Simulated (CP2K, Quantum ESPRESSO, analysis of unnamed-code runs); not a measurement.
**Levels of H_i (bond centre, by S) in CdS (F-43m), rung by rung (CP2K)**

Question: at which Fermi levels does H_i (bond centre, by S) in CdS (F-43m) change its charge, and how much of the answer depends on the basis and the functional? The model is a cell of 64 host atoms with 1 H put in.

Calculated with CP2K 2026.2; CP2K Gaussian and plane waves DFT, PBEsol, SR-DZVP basis, GTH potentials; charged supercells in a uniform background, point-charge correction with alignment at far sites; energies and band edges count from a defect-free reference that was run again at each level.

## (1) The structure

The cell holds 65 atoms: 32 Cd, 32 S and 1 H. Its edges and angles: a = 11.772 Å, b = 11.772 Å, c = 11.772 Å, α = 90.0°, β = 90.0°, γ = 90.0°. It derives from CdS (space group F-43m). Nearest the centre at fractional (0.313, 0.313, 0.563): H65 at 0.00 Å, S16 at 1.27 Å, Cd12 at 1.27 Å, Cd27 at 3.20 Å, Cd42 at 3.20 Å, S6 at 3.20 Å, Cd57 at 3.21 Å, S7 at 3.21 Å.

Screening for the image-charge correction: ε∞ = 7.56, ε0 = 11.23, from a response run on this crystal (DFPT, PBEsol, Quantum ESPRESSO) at that run's own cell.

The cell's shortest repeat is 11.8 Å.

The lattice is that of the generated start and is not relaxed at this level, so the cell is under some stress. The defect cells started from host positions that belonged to a slightly different cell and were relaxed from there (far atoms can keep part of that offset, which is not corrected); the defect-free reference was therefore run again, with its atoms relaxed in this cell from the symmetric sites after random displacements of about 0.02 Å, and all energies, band edges, site potentials and the largest displacements by state count from it. The distances above are those of the first positions.

## (2) Band edges

Levels are counted from the valence top, which comes from the defect-free supercell, zone centre alone; the energy of the host comes from the defect-free supercell at the defects' own k-points, so that the host's part of the sampling error cancels.

The reference run again (same program, basis, grids and k-point as the defect cells; input and log not shown here) gives a total energy of -48945.732 eV, 0.005 eV below the mismatched cell, a highest filled level at 3.016 eV and a lowest empty one at 3.898 eV on its own zero.

The gap at this level is 0.88 eV.

Test of the sampling: at the zone centre alone the host's energy lies 20 meV an atom above its value on a dense mesh of the primitive cell, both taken in plane waves, a warning that formation energies at this sampling may be off by tenths of an eV.

## (3) Relaxing each charge state

Each state starts from the atoms near the defect displaced at random, so that no symmetry of the ideal site is imposed. An odd electron count needs spin polarisation, and the total moment is held fixed to keep the state apart from its neighbours in spin. Charge 0 is shown in full.

Contents of defect.inp:

```
&GLOBAL
  PROJECT defect
  RUN_TYPE GEO_OPT
  PRINT_LEVEL LOW
&END GLOBAL
&FORCE_EVAL
  METHOD QS
  &DFT
    BASIS_SET_FILE_NAME BASIS_MOLOPT
    POTENTIAL_FILE_NAME GTH_POTENTIALS
    UKS T
    MULTIPLICITY 2
    &MGRID
      CUTOFF 500
      REL_CUTOFF 45
      NGRIDS 5
    &END MGRID
    &QS
      METHOD GPW
      EPS_DEFAULT 1.0E-10
      EXTRAPOLATION USE_PREV_P
    &END QS
    &SCF
      SCF_GUESS ATOMIC
      EPS_SCF 1.0E-5
      MAX_SCF 150
      ADDED_MOS 16 16
      CHOLESKY OFF
      EPS_EIGVAL 1.0E-7
      &DIAGONALIZATION ON
        ALGORITHM STANDARD
      &END DIAGONALIZATION
      &MIXING ON
        METHOD BROYDEN_MIXING
        ALPHA 0.2
        BETA 1.5
        NBUFFER 8
      &END MIXING
      &SMEAR ON
        METHOD FERMI_DIRAC
        ELECTRONIC_TEMPERATURE [K] 116.045
        FIXED_MAGNETIC_MOMENT 1
      &END SMEAR
    &END SCF
    &XC
      &XC_FUNCTIONAL
        &GGA_X_PBE_SOL
        &END GGA_X_PBE_SOL
        &GGA_C_PBE_SOL
        &END GGA_C_PBE_SOL
      &END XC_FUNCTIONAL
    &END XC
    &PRINT
      &KPOINTS ON
      &END KPOINTS
      &MULLIKEN ON
        &EACH
          QS_SCF 0
          GEO_OPT 0
          CELL_OPT 0
          MD 0
        &END EACH
        ADD_LAST NUMERIC
      &END MULLIKEN
      &MO ON
        ENERGIES T
        OCCUPATION_NUMBERS T
        &EACH
          QS_SCF 0
          GEO_OPT 0
          CELL_OPT 0
          MD 0
        &END EACH
        ADD_LAST NUMERIC
      &END MO
      &E_DENSITY_CUBE ON
        STRIDE 2 2 2
        &EACH
          QS_SCF 0
          GEO_OPT 0
          CELL_OPT 0
          MD 0
        &END EACH
        ADD_LAST NUMERIC
      &END E_DENSITY_CUBE
      &V_HARTREE_CUBE ON
        STRIDE 2 2 2
        &EACH
          QS_SCF 0
          GEO_OPT 0
          CELL_OPT 0
          MD 0
        &END EACH
        ADD_LAST NUMERIC
      &END V_HARTREE_CUBE
    &END PRINT
  &END DFT
  &SUBSYS
    &CELL
      A 11.7718140000 0.0000000000 0.0000000000
      B 0.0000000000 11.7718140000 0.0000000000
      C 0.0000000000 0.0000000000 11.7718140000
      PERIODIC XYZ
    &END CELL
    &COORD
      Cd  0.0170386094 -0.0000553594 0.0033688281
      Cd  0.0159306094 2.9418246406 2.9519888281
      Cd  2.9490576094 0.0029946406 2.9520668281
      Cd  2.9385516094 2.9428196406 -0.0002821719
      S   1.4818446094 1.4722856406 1.4780948281
      S   1.4753424846 4.3696626530 4.4299862793
      S   4.4193079008 1.4315454241 4.4182158931
      S   4.4075916094 4.4101186406 1.4733248281
      Cd  0.0034936094 -0.0016043594 5.8841288281
      Cd  -0.0214508414 2.9311623072 8.8654398733
      Cd  2.9825453891 0.0241344594 8.8159817029
      Cd  2.8962566181 2.9434718792 5.9001037970
      S   1.4732251232 1.5248369899 7.3533693980
      S   1.5163161857 4.4428679400 10.2902169190
      S   4.4331973208 1.5117078780 10.2998338409
      S   4.4445913282 4.4032016680 7.3175042534
      Cd  0.0056866094 5.8823746406 0.0027488281
      Cd  0.0036256094 8.8252956406 2.9435448281
      Cd  2.9000306203 5.8739091400 2.9098122128
      Cd  2.9513616094 8.8255696406 0.0119928281
      S   1.4726646094 7.3555346406 1.4726298281
      S   1.4763896094 10.2907326406 4.4145468281
      S   4.4568754414 7.3564677075 4.3785687915
      S   4.4174306094 10.2980686406 1.4790998281
      Cd  0.0183609265 5.8428710912 5.9040102738
      Cd  0.0066646094 8.8198306406 8.8290878281
      Cd  2.9258176107 5.9354481562 8.8316955620
      Cd  2.9481716094 8.8179896406 5.8811978281
      S   1.5106172613 7.3225882174 7.3399448960
      S   1.4813216094 10.2899376406 10.2953098281
      S   4.4181786094 7.3560106406 10.2997988281
      S   4.4159286094 10.2949956406 7.3484558281
      Cd  5.8793426094 0.0112146406 0.0054508281
      Cd  5.8476710801 2.9863998305 2.9610095473
      Cd  8.8245796094 0.0103806406 2.9373688281
      Cd  8.8326376094 2.9472176406 0.0058268281
      S   7.3504986094 1.4840366406 1.4732228281
      S   7.3440396278 4.4412396690 4.3698090138
      S   10.2955406094 1.4740116406 4.4146628281
      S   10.3055666094 4.4092456406 1.4788958281
      Cd  5.8848822057 0.0487554401 5.8549893689
      Cd  5.9257119900 2.9237581504 8.8075913961
      Cd  8.8271686094 0.0048456406 8.8302448281
      Cd  8.8205026094 2.9434286406 5.8831748281
      S   7.3928985152 1.4777315999 7.3263241643
      S   7.3539436094 4.4134006406 10.2993518281
      S   10.3015336094 1.4719296406 10.2993488281
      S   10.2867976094 4.4158506406 7.3565538281
      Cd  5.8823486094 5.8827046406 0.0100138281
      Cd  5.8892876094 8.8229056406 2.9400098281
      Cd  8.8317116094 5.8814056406 2.9422748281
      Cd  8.8267836094 8.8258456406 0.0046088281
      S   7.3597186094 7.3520966406 1.4736658281
      S   7.3543236094 10.2987986406 4.4087948281
      S   10.2948496094 7.3556816406 4.4144598281
      S   10.2981536094 10.2972236406 1.4725718281
      Cd  5.8375639652 5.8995155597 5.8914685070
      Cd  5.8836976094 8.8297886406 8.8274528281
      Cd  8.8141806094 5.8866656406 8.8254128281
      Cd  8.8275836094 8.8333546406 5.8786788281
      S   7.3543756094 7.3646406406 7.3509808281
      S   7.3522316094 10.2993036406 10.3005028281
      S   10.2930226094 7.3501946406 10.2951738281
      S   10.2970596094 10.2928066406 7.3595888281
      H   3.6872104050 3.7061237871 6.5835976044
    &END COORD
    &KIND Cd
      BASIS_SET DZVP-MOLOPT-SR-GTH-q12
      POTENTIAL GTH-PBE-q12
    &END KIND
    &KIND S
      BASIS_SET DZVP-MOLOPT-SR-GTH-q6
      POTENTIAL GTH-PBE-q6
    &END KIND
    &KIND H
      BASIS_SET DZVP-MOLOPT-SR-GTH-q1
      POTENTIAL GTH-PBE-q1
    &END KIND
    &PRINT
      &ATOMIC_COORDINATES ON
      &END ATOMIC_COORDINATES
      &CELL ON
      &END CELL
    &END PRINT
  &END SUBSYS
  &PRINT
    &FORCES ON
    &END FORCES
  &END PRINT
&END FORCE_EVAL
&MOTION
  &GEO_OPT
    OPTIMIZER BFGS
    MAX_ITER 80
    MAX_FORCE [eV*angstrom^-1] 0.04
    RMS_FORCE [eV*angstrom^-1] 0.04
    MAX_DR 5.0E-2
    RMS_DR 3.0E-2
  &END GEO_OPT
  &PRINT
    &TRAJECTORY ON
    &END TRAJECTORY
    &CELL ON
    &END CELL
    &FORCES ON
    &END FORCES
    &RESTART OFF
    &END RESTART
    &RESTART_HISTORY OFF
    &END RESTART_HISTORY
  &END PRINT
&END MOTION
```

Launch:

```
$ OMP_NUM_THREADS=1 cp2k.psmp -i defect.inp -o defect.out
```

Numbers of over 12 decimals in the logs are rounded to 6 here.

Log:

```text
CP2K| version string:                                       CP2K version 2026.2
 CP2K| Input file name                                                defect.inp

[...]
GLOBAL| Basis set file name                                        BASIS_MOLOPT
 GLOBAL| Potential file name                                      GTH_POTENTIALS
[...]
GLOBAL| Project name                                                     defect
 GLOBAL| Run type                                                        GEO_OPT
[...]
GLOBAL| Total number of message passing processes                             1
 GLOBAL| Number of threads for this process                                    1
[...]
CELL| Volume [angstrom^3]:                                          1631.286245
 CELL| Vector a [angstrom]:      11.772     0.000     0.000   |a| =    11.771814
 CELL| Vector b [angstrom]:       0.000    11.772     0.000   |b| =    11.771814
 CELL| Vector c [angstrom]:       0.000     0.000    11.772   |c| =    11.771814
 CELL| Angle (b,c), alpha [degree]:                                    90.000000
 CELL| Angle (a,c), beta  [degree]:                                    90.000000
 CELL| Angle (a,b), gamma [degree]:                                    90.000000
 CELL| Numerically orthorhombic:                                             YES
 CELL| Periodicity                                                           XYZ

[...]
TOTAL NUMBERS AND MAXIMUM NUMBERS

  Total number of            - Atomic kinds:                                   3
                             - Atoms:                                         65
                             - Shell sets:                                    65
                             - Shells:                                       387
                             - Primitive Cartesian functions:                293
                             - Cartesian basis functions:                   1413
                             - Spherical basis functions:                   1221

  Maximum angular momentum of- Orbital basis functions:                        3
                             - Local part of the GTH pseudopotential:          2
                             - Non-local part of the GTH pseudopotential:      4

 MODULE QUICKSTEP: ATOMIC COORDINATES IN ANGSTROM

   Atom Kind Element         X             Y             Z       Z(eff)     Mass
[... as in the input ...]

 SCF PARAMETERS         Density guess:                                    ATOMIC
                        --------------------------------------------------------
                        max_scf:                                             150
                        max_scf_history:                                       0
                        max_diis:                                              4
                        --------------------------------------------------------
                        eps_scf:                                        1.00E-05
                        eps_scf_history:                                0.00E+00
                        eps_diis:                                       1.00E-01
                        eps_eigval:                                     1.00E-07
                        --------------------------------------------------------
                        level_shift [a.u.]:                             0.000000
                        added MOs                                        16   16
                        --------------------------------------------------------
                        Mixing method:                            BROYDEN_MIXING
                                                charge density mixing in g-space
                        --------------------------------------------------------
                        Smear method:                                FERMI_DIRAC
                        Electronic temperature [K]:                        116.0
                        Electronic temperature [a.u.]:                  3.67E-04
                        Accuracy threshold:                             1.00E-10
                        Fixed magnetic moment set to:                        1.0
                        --------------------------------------------------------
                        No outer SCF

 BFGS| Use rational function optimization for step estimation:                NO
 BFGS| Use model Hessian for initial guess:                                  YES
 BFGS| Restart Hessian:                                                       NO
 BFGS| Trust radius:                                                       0.472

[...]
***                     STARTING GEOMETRY OPTIMIZATION                      ***
 ***                                   BFGS                                  ***
[...]
Extrapolation method: initial_guess

 Spin 1

 Number of electrons:                                                        289
 Number of occupied orbitals:                                                289
 Number of molecular orbitals:                                               305

 Spin 2

 Number of electrons:                                                        288
 Number of occupied orbitals:                                                288
[...]
***                    GEOMETRY OPTIMIZATION COMPLETED                      ***
[...]
write_final_structure: Optimization converged, writing XYZ file gladly:
  defect-FINAL-1_11.xyz

 write_final_structure: Optimization converged, writing CIF file gladly:
  defect-FINAL-1_11.cif

 write_final_structure: Done!

                    Reevaluating energy at the minimum

 Extrapolation method: previous_p

 Spin 1

 Number of electrons:                                                        289
 Number of occupied orbitals:                                                289
 Number of molecular orbitals:                                               305

 Spin 2

 Number of electrons:                                                        288
 Number of occupied orbitals:                                                288
 Number of molecular orbitals:                                               304

 Number of orbital functions:                                               1221
 Number of independent orbital functions:                                   1221

 SCF WAVEFUNCTION OPTIMIZATION

  Step     Update method    Convergence         Total energy    Change
  ------------------------------------------------------------------------------
     1 Broy./Diag. 0.20E+00     0.00005927     -1799.2754359693 -1.80E+03
     2 Broy./Diag. 0.20E+00     0.00000718     -1799.2753503826  8.56E-05

  *** SCF run converged in     2 steps ***

  Electronic density on regular grids:       -576.9999999964        0.0000000036
  Core density on regular grids:              576.9999999329       -0.0000000671
  Total charge density on r-space grids:       -0.0000000635
  Total charge density g-space grids:          -0.0000000635

  Overlap energy of the core charge distribution:               8.16552e-08
  Self energy of the core charge distribution:              -3138.597644
  Core Hamiltonian energy:                                    943.046153
  Hartree energy:                                             677.258766
  Exchange-correlation energy:                               -280.982625
  Electronic entropic energy:                                  -0.000000
  Fermi energy:                                                 0.163543

  Total energy:                                             -1799.275350
  Total energy (extrapolated to T->0):                      -1799.275350

 MO| ALPHA EIGENVALUES AND OCCUPATION NUMBERS
 MO|
 MO|  Index      Eigenvalue [a.u.]        Eigenvalue [eV]             Occupation
 [... lower levels ...]
 MO|    280               0.084556               2.300896               1.000000
 MO|    281               0.084626               2.302781               1.000000
 MO|    282               0.084708               2.305011               1.000000
 MO|    283               0.084759               2.306412               1.000000
 MO|    284               0.084801               2.307546               1.000000
 MO|    285               0.084842               2.308681               1.000000
 MO|    286               0.110055               2.994761               1.000000
 MO|    287               0.110795               3.014876               1.000000
 MO|    288               0.110828               3.015772               1.000000
 MO|    289               0.142463               3.876610               1.000000
[...]
MO| Sum:                                                             289.000000
 MO| E(Fermi):            0.194785 a.u.          5.300364 eV
 MO| Band gap:            0.063785 a.u.          1.735670 eV

 MO| BETA EIGENVALUES AND OCCUPATION NUMBERS
 MO|
 MO|  Index      Eigenvalue [a.u.]        Eigenvalue [eV]             Occupation
 [... lower levels ...]
[...]
MO|    300               0.238301               6.484500               0.000000
 MO|    301               0.239025               6.504198               0.000000
 MO|    302               0.239153               6.507681               0.000000
 MO|    303               0.245643               6.684275               0.000000
 MO|    304               0.261504               7.115899               0.000000
 MO| Sum:                                                             288.000000
 MO| E(Fermi):            0.132301 a.u.          3.600106 eV
 MO| Band gap:            0.032705 a.u.          0.889955 eV

  Integrated spin density:                                          1.0000000000
  Integrated absolute spin density:                                 1.0606511700

 The sum of alpha and beta density is written in Cube    file format to the file:

 defect-ELECTRON_DENSITY-1_11.cube

 The spin density is written in Cube    file format to the file:

 defect-SPIN_DENSITY-1_11.cube

 !-----------------------------------------------------------------------------!
                     Mulliken Population Analysis

 #  Atom  Element  Kind  Atomic population (alpha,beta) Net charge  Spin moment
       1     Cd       1         5.853206     5.818070     0.328724     0.035137
       2     Cd       1         5.865230     5.832901     0.301869     0.032329
       3     Cd       1         5.866090     5.834138     0.299772     0.031951
       4     Cd       1         5.849262     5.813348     0.337390     0.035914
       5     S        2         3.158903     3.163624    -0.322527    -0.004722
       6     S        2         3.166384     3.170086    -0.336470    -0.003702
       7     S        2         3.167527     3.170685    -0.338212    -0.003158
       8     S        2         3.168642     3.173121    -0.341763    -0.004479
       9     Cd       1         5.865784     5.833700     0.300516     0.032083
      10     Cd       1         5.846121     5.807902     0.345977     0.038219
[...]
61     S        2         3.164445     3.168691    -0.333136    -0.004246
      62     S        2         3.165346     3.169689    -0.335035    -0.004342
      63     S        2         3.165320     3.169677    -0.334997    -0.004358
      64     S        2         3.163388     3.167711    -0.331099    -0.004323
      65     H        3         0.471427     0.470047     0.058525     0.001380
 # Total charge and spin      289.000000   288.000000    -0.000000     1.000000

 !-----------------------------------------------------------------------------!

 ENERGY| Total FORCE_EVAL ( QS ) energy [hartree]          -1799.275350
```

Run time: 60 min. Hardware: 1 thread of Arm Neoverse V1, shared host; peak memory 4.7 GiB.

The trajectory file begins after the first move, so step 0 below is not the start; the moves count from the displaced start. The last entry is the final structure solved once more.

Step by step:

```csv
step,energy less that of the first step (eV)
0,0.0000
1,-0.6160
2,-0.9272
3,-1.0572
4,-1.1384
5,-1.1911
6,-1.2099
7,-1.2130
8,-1.2152
9,-1.2163
10,-1.2169
11,-1.2146
```

The atoms that moved most (Å):

```csv
atom,dx,dy,dz,length
Cd12,-0.369,-0.461,-0.453,0.744
S16,0.202,0.272,0.276,0.437
H65,0.130,0.237,0.215,0.345
Cd57,0.163,0.109,-0.114,0.227
Cd27,-0.086,0.076,0.117,0.164
Cd42,0.053,-0.085,0.111,0.149
Cd41,0.019,-0.098,0.047,0.111
S13,-0.038,-0.095,0.041,0.110
```

Neighbours of H65 at the end:

```csv
atom,distance (Å)
S16,1.362
Cd12,2.372
Cd27,3.140
Cd57,3.174
Cd42,3.223
S6,3.416
S13,3.514
S7,3.566
```

(Continued in part 2 of 2.)

[Logs are printed without paths, hosts, clocks, repeated set-up lines and the standing remarks that a program may print on its own settings, such as how far it seeks lower states.]

[Hosts, paths, dates, database ids (printed as entryN), source tags and the programs' standing remarks are cut or masked in the printed files.]

[For some hosts the program warned that the k-mesh of the response run may be too coarse for force constants and the static dielectric constant; such warnings are not shown here.]

[Charge tables in the logs are Mulliken or Hirshfeld populations, whose sizes and signs can differ; where basis functions stand at a vacancy, SIESTA counts their charge against the missing atom's valence.]

[In relaxation paths of CP2K, step 0 can be the structure after the first move, since the trajectory file begins there, and the last row can be the final structure solved once more.]

[This study's Quantum ESPRESSO runs used version 7.5.]
